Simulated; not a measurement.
# A failed many-body run on HgS (Cinnabar)

A first try at the G0W0 gap of HgS (Cinnabar), what the program said, and an input that works.

Program: an electronic-structure code. Level of theory: G0W0 on PBE, plane waves, PAW. Results are calculated unless marked as measured.

## (1) The starting structure

Symmetry: P3_221, No. 154, trigonal system. The conventional cell has a = 4.145 Å, b = 4.145 Å, c = 9.496 Å, α = 90.00°, β = 90.00°, γ = 120.00°. Nearest to Hg lie 2 S at 2.37 Å. Nearest to S lie 2 Hg at 2.37 Å. Farther neighbours and most contacts between anions are not listed.

The cell and positions come from the Crystallography Open Database and are kept as given unless a step says otherwise. Spin-orbit coupling is left out unless a step names it. The default PAW set here is soft_2. Its files were made with PBE.

## (2) First try

The input, input.yaml:

```yaml
crystal:
  lattice:
    - [4.145, 0.0, 0.0]
    - [-2.0725, 3.5896752987, 0.0]
    - [0.0, 0.0, 9.496]
  atoms:
    - { symbol: Hg, position: [0.7198, 0.0, 0.6666666667] }
    - { symbol: Hg, position: [0.0, 0.7198, 0.3333333333] }
    - { symbol: Hg, position: [0.2802, 0.2802, 0.0] }
    - { symbol: S, position: [0.4889, 0.0, 0.1666666667] }
    - { symbol: S, position: [0.0, 0.4889, 0.8333333333] }
    - { symbol: S, position: [0.5111, 0.5111, 0.5] }
kpoints:
  mp_grid: { grid: [6, 6, 2] }
hamiltonian:
  xc: pbe
scf:
  occupations: { method: fixed }
gw:
  n_empty_bands: 229
  ecut_chi: 10
  qp_bands: [v2, c2]
  qp_kpoints: band_edges
  screening: { model: contour_deformation }
```

Command:

```bash
> dft run input.yaml --threads 3 --pin off --max-ram 92160MiB --backend cuda --events-out ev --progress --plain --runs-dir out --devices 1 --max-vram 13GiB
```

Numbers of over 12 decimals in the logs are rounded to 6 here.

Log:

```text
GPUs: using 1 of 1 available (devices: 1).
Engine: dft, x86_64-unknown-linux-gnu
Pseudopotentials: kind: paw
Pseudopotential: Hg, paw, valence charge 20, recommended cutoff 420 eV (normal), Hg.paw
Pseudopotential: S, paw, valence charge 6, recommended cutoff 420 eV (normal), S.paw
Functional definition: PBE
  parameter kappa = 0.804
  parameter beta = 0.066725
  exchange = pbe_x(kappa = kappa, mu = beta*pi^2/3)
  correlation = pbe_c(beta = beta)
device memory: the entry about to start is reckoned to put 2.1 GiB on a device that reports 35.9 GiB free (of which the cap on the GPU budget leaves the run 13.0 GiB)
GPU FFT provider: cuFFT
GPU libraries: cuBLAS 13.8.2, cuFFT 12.4.0, cuSOLVER 12.3.4
Crystal: 6 atoms, lattice volume = 141.293 Å³
Basis set: ecut = 420 eV, 2683 PW (Γ)
Bands: 47, of which v1, the nominal top of the filled ones, is band 39 counted from 1 (38 counted from 0)
Symmetry: 6 space group operations
Space group: P3221 (ITA 154), of the structure as read, at distance tolerance 5.2e-5 Å
k-points: 14 of 72 (time reversal used)
Non-local potential: Hg, projectors of the file, l = 0: 3, l = 1: 2, l = 2: 2, l = 3: 1
Non-local potential: S, projectors of the file, l = 0: 2, l = 1: 2, l = 2: 2
PAW form: soft (Blöchl's): semilocal exchange-correlation on the pseudo side does not see the compensation charge
PAW one-centre angular grid: Hg, 590 points (default); XC on 64 Gauss nodes
PAW one-centre angular grid: S, 110 points (default); XC on 64 Gauss nodes
Initial density: superposition of atomic densities (neutral atoms: chi_scale 0, normalization atom), corrected by the library's trained network
Initial wavefunctions: pseudopotential atomic-orbital guess
GPU buffer pool allocated for 57600 grid points (all kernels)
GPU transforms: local potential and band sums: pruned to the plane-wave sphere, on 27×27×64
Functional: x = pbe(κ = 0.804, μ = 0.219515), c = pbe(β = 0.066725)
SCF iter   1: F=—  HF=-44147.267623 eV  |F-HF|=—  |Δ(HF+E_count)|=         —  Δρ=1.48e-3  dr2=2.17e-3  ethr=1.77e-3  ⟨swp⟩=5.2  Hψ=2259  notcnv=0  defer=80
preconditioner: auto → Resta (q_TF=auto, 2.471 Å⁻¹)  ε∞=5.9  [insulator: Δε(μ)=1.446 eV  Ē_g=10.319 eV  n_scr=36 (ndim 8)  ℏωp=23.0 eV  f_vac=0.026  ε∞_Penn≈5.9]
SCF iter   2: F=—  HF=-44147.268455 eV  |F-HF|=—  |Δ(HF+E_count)|=   8.32e-4  Δρ=7.46e-4  dr2=4.47e-4  ethr=2.78e-6  ⟨swp⟩=2.2  Hψ=1226  notcnv=0  defer=81
SCF iter   3: F=—  HF=-44147.268752 eV  |F-HF|=—  |Δ(HF+E_count)|=   2.97e-4  Δρ=1.62e-4  dr2=3.12e-5  ethr=5.73e-7  ⟨swp⟩=2.0  Hψ=1016  notcnv=0  defer=81
SCF iter   4: F=—  HF=-44147.268769 eV  |F-HF|=—  |Δ(HF+E_count)|=   1.69e-5  Δρ=3.64e-5  dr2=2.02e-6  ethr=4.00e-8  ⟨swp⟩=2.0  Hψ=993  notcnv=0  defer=63
SCF iter   5: F=—  HF=-44147.268770 eV  |F-HF|=—  |Δ(HF+E_count)|=   1.19e-6  Δρ=1.13e-5  dr2=2.10e-7  ethr=2.58e-9  ⟨swp⟩=2.4  Hψ=973  notcnv=0  defer=65
SCF iter   6: F=-44147.268770 eV  HF=-44147.268770 eV  |F-HF|=1.22e-8  |Δ(HF+E_count)|=   1.15e-7  Δρ=3.28e-6  dr2=1.77e-8  ethr=1.28e-10  ⟨swp⟩=9.6  Hψ=2406  notcnv=0
SCF 1 converged in 6 iterations: F = -44147.268770 eV  dr2 = 1.77e-8
[...]
device memory: the entry about to start is reckoned to put 2.6 GiB on a device that reports 32.7 GiB free (of which the cap on the GPU budget leaves the run 13.0 GiB)
NSCF: frozen V_eff on 14 k-points
[...]
device memory: the entry about to start is reckoned to put 4.9 GiB on a device that reports 32.6 GiB free (of which the cap on the GPU budget leaves the run 13.0 GiB)
NSCF: frozen V_eff on 14 k-points
G₀W₀ screening: q 1/14
[... further progress lines ...]
SCF converged after 6 iterations
Free energy (F): -44147.268770 eV
Harris-Foulkes:  -44147.268770 eV  (|F-HF|=1.22e-8)
Internal energy: -44147.268770 eV  (E = F + TS)
E sigma→0 (E₀):  -44147.268770 eV
Fermi energy:    8.896247 eV
--- Per-component energies (eV) ---
  E_band       = -1423.330214
  E_kinetic    = 2130.991884
  E_local      = -9767.180725  (includes V_loc(G=0)·N_el)
  E_nonlocal   = 303.546440
  E_hartree    = 4147.630843
  E_xc         = -952.221126
  E_vxc        = -1048.668345  (∫ρ·V_xc dr)
  E_paw        = -31633.418946  (= ΣΔE_a)
  E_vpaw       = -1337.276386  (= ΣTr[D̂ρ^β])
  E_aug_tail   = 0.002792  (compensation charges beyond the density's cutoff)
  E_ewald      = -8376.619933
  E_smearing   = -0.000000  (= −TS)
  E_closure    = 0.000000  (closes the sum)
  Σ components = -44147.268770   (vs F -44147.268770, Δ=0.00e0)
--- Band table (eV; the first three rows and the last of 14) ---
  k-point 0: bands = [... 35 lower, 7.5245, 8.5769, 8.8962, 8.8962, 10.3439, 12.2862, 12.2862, 13.8297, ... 4 higher]
  k-point 1: bands = [... 35 lower, 7.6170, 8.8240, 8.8924, 8.8924, 11.2644, 11.2644, 11.9394, 13.7470, ... 4 higher]
  k-point 2: bands = [... 35 lower, 7.8145, 8.1465, 8.5328, 8.7850, 10.8532, 12.4508, 12.7858, 13.1972, ... 4 higher]
  k-point 13: bands = [... 35 lower, 6.8923, 6.9642, 6.9642, 8.3446, 11.6700, 12.3247, 12.3247, 13.8640, ... 4 higher]
--- G₀W₀: contour deformation, 7 samples at zero and on the imaginary axis and 1 off it, 72 q-points, 229 empty bands' worth ---
  eigenvalues of the whole cell's RPA ε∞ on this k-mesh (on a slab, of 1 + 4πα/V) = 8.4396, 8.4396, 10.5754; static W/v taken at q = 0 is 0.107778
  gw.qp_kpoints: band_edges: 13 of 14 stored k-points solved, in 1 pass; an edge of the gap read off the rows below is read off those points alone
    valence top: of the k-points left out ik 13 came nearest to being solved in a further pass, in band 39 (counted from 1, as in the quasiparticle table): it holds the edge there only if its correction is more favourable than any solved in that band by at least 0.535 eV; those differ by 0.074 eV
    conduction bottom: of the k-points left out ik 13 came nearest to being solved in a further pass, in band 40 (counted from 1, as in the quasiparticle table): it holds the edge there only if its correction is more favourable than any solved in that band by at least 1.326 eV; those differ by 0.363 eV
    ik  band        ε_KS         Σx   Σc(E_QP)       V_xc       Z   E_QP_lin       E_QP  E_QP is
     0    38      8.8962   -20.6559     2.6975   -17.8501  0.8065     8.7878     8.7880  root
     0    39      8.8962   -20.6559     2.6975   -17.8501  0.8065     8.7878     8.7880  root
     0    40     10.3439   -15.3534    -2.2717   -18.3800  0.8224    11.1047    11.0988  root
     0    41     12.2862    -9.8380    -3.2461   -13.8613  0.8165    13.0730    13.0633  root
     1    38      8.8924   -20.9159     2.7047   -18.0933  0.8072     8.7743     8.7745  root
     1    39      8.8924   -20.9159     2.7047   -18.0933  0.8072     8.7743     8.7745  root
     1    40     11.2644   -13.4965    -2.8902   -17.3633  0.8170    12.2552    12.2410  root
     1    41     11.2644   -13.4965    -2.8902   -17.3633  0.8170    12.2552    12.2410  root
     2    38      8.5328   -20.2767     2.8201   -17.3102  0.8015     8.3861     8.3864  root
     2    39      8.7850   -20.2840     2.6843   -17.5081  0.8056     8.6932     8.6934  root
     2    40     10.8532   -13.3498    -2.7210   -17.0000  0.8201    11.7936    11.7824  root
     2    41     12.4508   -11.6679    -3.4256   -16.2952  0.8036    13.6864    13.6525  root
     3    38      8.4414   -19.7761     2.8925   -16.7474  0.7985     8.3049     8.3052  root
     3    39      8.8215   -20.8684     2.6577   -18.0864  0.8073     8.6971     8.6974  root
[...]
11    41     11.7580   -11.4664    -3.0704   -15.6076  0.8133    12.8487    12.8288  root
    12    38      8.1071   -20.1181     2.7318   -17.2394  0.8019     7.9598     7.9602  root
    12    39      8.1071   -20.1181     2.7318   -17.2394  0.8019     7.9598     7.9602  root
    12    40     11.3863   -10.5170    -3.0709   -14.6247  0.8212    12.4386    12.4230  root
    12    41     11.7091   -10.4553    -3.1693   -14.6674  0.8152    12.7704    12.7518  root
```

The job ended after 39 s (1 × NVIDIA H100 80GB HBM3 (shared by 6 runs) with 3 threads of AMD EPYC 7R13 (Zen 3), shared host; peak memory 1.3 GiB; 63 s of CPU time).

In the SCF lines HF is the Harris–Foulkes energy and dr2 the Hartree energy of the density residual, in eV; the loop may stop once dr2 is under the threshold and the program's other checks hold. Hψ counts applications of the Hamiltonian.

**Diagnosis.**

The run ended normally, though the input holds a fault or crude settings.

The fault: screening cutoff of 10 eV. Nearly all local fields and short-range correlation are left out.

It printed a gap of 2.31 eV, which is an artefact of the settings.

## (3) A better input

G0W0 replaces the xc potential by the self-energy, built once from these orbitals. Only a window of levels is corrected, while the sums run over the empty bands that the input names.

input.yaml, as its differences from that of step 2:

```diff
@@ -19,4 +19,4 @@
 gw:
-  n_empty_bands: 229
-  ecut_chi: 10
+  n_empty_bands: 421
+  ecut_chi: 120
   qp_bands: [v2, c2]
```

Log:

```text
GPUs: using 1 of 1 available (devices: 1).
[...]
GPU FFT provider: cuFFT
GPU libraries: cuBLAS 13.8.2, cuFFT 12.4.0, cuSOLVER 12.3.4
Crystal: 6 atoms, lattice volume = 141.293 Å³
Basis set: ecut = 420 eV, 2683 PW (Γ)
Bands: 47, of which v1, the nominal top of the filled ones, is band 39 counted from 1 (38 counted from 0)
[... 1 set-up line as in the run before ...]
[...]
k-points: 14 of 72 (time reversal used)
[...]
GPU buffer pool allocated for 57600 grid points (all kernels)
[...]
SCF iter   1: F=—  HF=-44147.267623 eV  |F-HF|=—  |Δ(HF+E_count)|=         —  Δρ=1.48e-3  dr2=2.17e-3  ethr=1.77e-3  ⟨swp⟩=5.2  Hψ=2259  notcnv=0  defer=80
[...]
SCF iter   6: F=-44147.268770 eV  HF=-44147.268770 eV  |F-HF|=1.22e-8  |Δ(HF+E_count)|=   1.15e-7  Δρ=3.28e-6  dr2=1.77e-8  ethr=1.28e-10  ⟨swp⟩=9.6  Hψ=2406  notcnv=0
SCF 1 converged in 6 iterations: F = -44147.268770 eV  dr2 = 1.77e-8
[...]
0    38      8.8962   -20.6559     2.2851   -17.8501  0.7459     8.3709     8.3756  root
     0    39      8.8962   -20.6559     2.2851   -17.8501  0.7459     8.3709     8.3756  root
     0    40     10.3439   -15.3534    -2.7702   -18.3800  0.7750    10.6008    10.6002  root
     0    41     12.2862    -9.8380    -3.8236   -13.8613  0.7828    12.4864    12.4858  root
     1    38      8.8924   -20.9159     2.2930   -18.0933  0.7469     8.3580     8.3628  root
     1    39      8.8924   -20.9159     2.2930   -18.0933  0.7469     8.3580     8.3628  root
     1    40     11.2644   -13.4965    -3.5236   -17.3633  0.7713    11.6092    11.6076  root
     1    41     11.2644   -13.4965    -3.5236   -17.3633  0.7713    11.6092    11.6076  root
[...]
12    38      8.1071   -20.1181     2.3241   -17.2394  0.7446     7.5464     7.5526  root
    12    39      8.1071   -20.1181     2.3241   -17.2394  0.7446     7.5464     7.5526  root
    12    40     11.3863   -10.5170    -3.8129   -14.6247  0.7860    11.6822    11.6811  root
    12    41     11.7091   -10.4553    -3.8843   -14.6674  0.7765    12.0385    12.0369  root
[key lines of the parts left out:]
SCF converged after 6 iterations
Free energy (F): -44147.268770 eV
Fermi energy:    8.896247 eV
```

It took 46 s on 1 × NVIDIA H100 80GB HBM3 (shared by 6 runs) with 3 threads; peak memory 1.8 GiB.

This step gave:

```yaml
bands_summed: 460
rpa_eps_infinity_on_this_mesh_eigenvalues: 7.301, 7.301, 9.547
plane_waves_in_the_screening_matrix: 425
q_points_in_the_mesh: 72
g0w0_gap_on_the_mesh: 2.225 eV
k_of_the_valence_top: 0, 0, 0
k_of_the_conduction_bottom: 0, 0, 0
starting_gap_on_the_mesh: 1.448 eV
z_at_the_valence_top: 0.7459
z_at_the_conduction_bottom: 0.7750
least_direct_g0w0_gap_on_the_computed_points: 2.225 eV
```

The gap on the mesh goes from 1.45 eV to 2.22 eV, a correction of +0.78 eV. Between the two edge states, bare exchange in place of the xc potential would open the gap by 5.83 eV, and correlation takes back 5.06 eV.

## (4) Summary of results

| Quantity | Value |
| --- | --- |
| first try | converged after 39 s |
| better run | G0W0 gap on the mesh 2.22 eV (6×6×2 mesh, 421 empty bands, screening to 120 eV) |

The second run differs in: empty bands and screening cutoff (eV). Bands and cutoff are finite, so the gap is not at the basis limit. The miss can reach some tenths of an eV and take either sign; the mesh is an error of its own. The many-body steps are scalar-relativistic: spin-orbit coupling is not in them.

[Paths, hosts, dates, memory and timing lines, banners, echoed tables and standing remarks are left out of the program output.]

[Logs are printed without paths, hosts, clocks, repeated set-up lines and the standing remarks that a program may print on its own settings, such as how far it seeks lower states.]

[Runs of the session that timed out or met a known fault of the program may be left out.]

[Cells called generated may have been cut or substituted from an entry of the Crystallography Open Database or the Materials Project.]

[Hosts, paths, dates, database ids (printed as entryN), source tags and the programs' standing remarks are cut or masked in the printed files.]
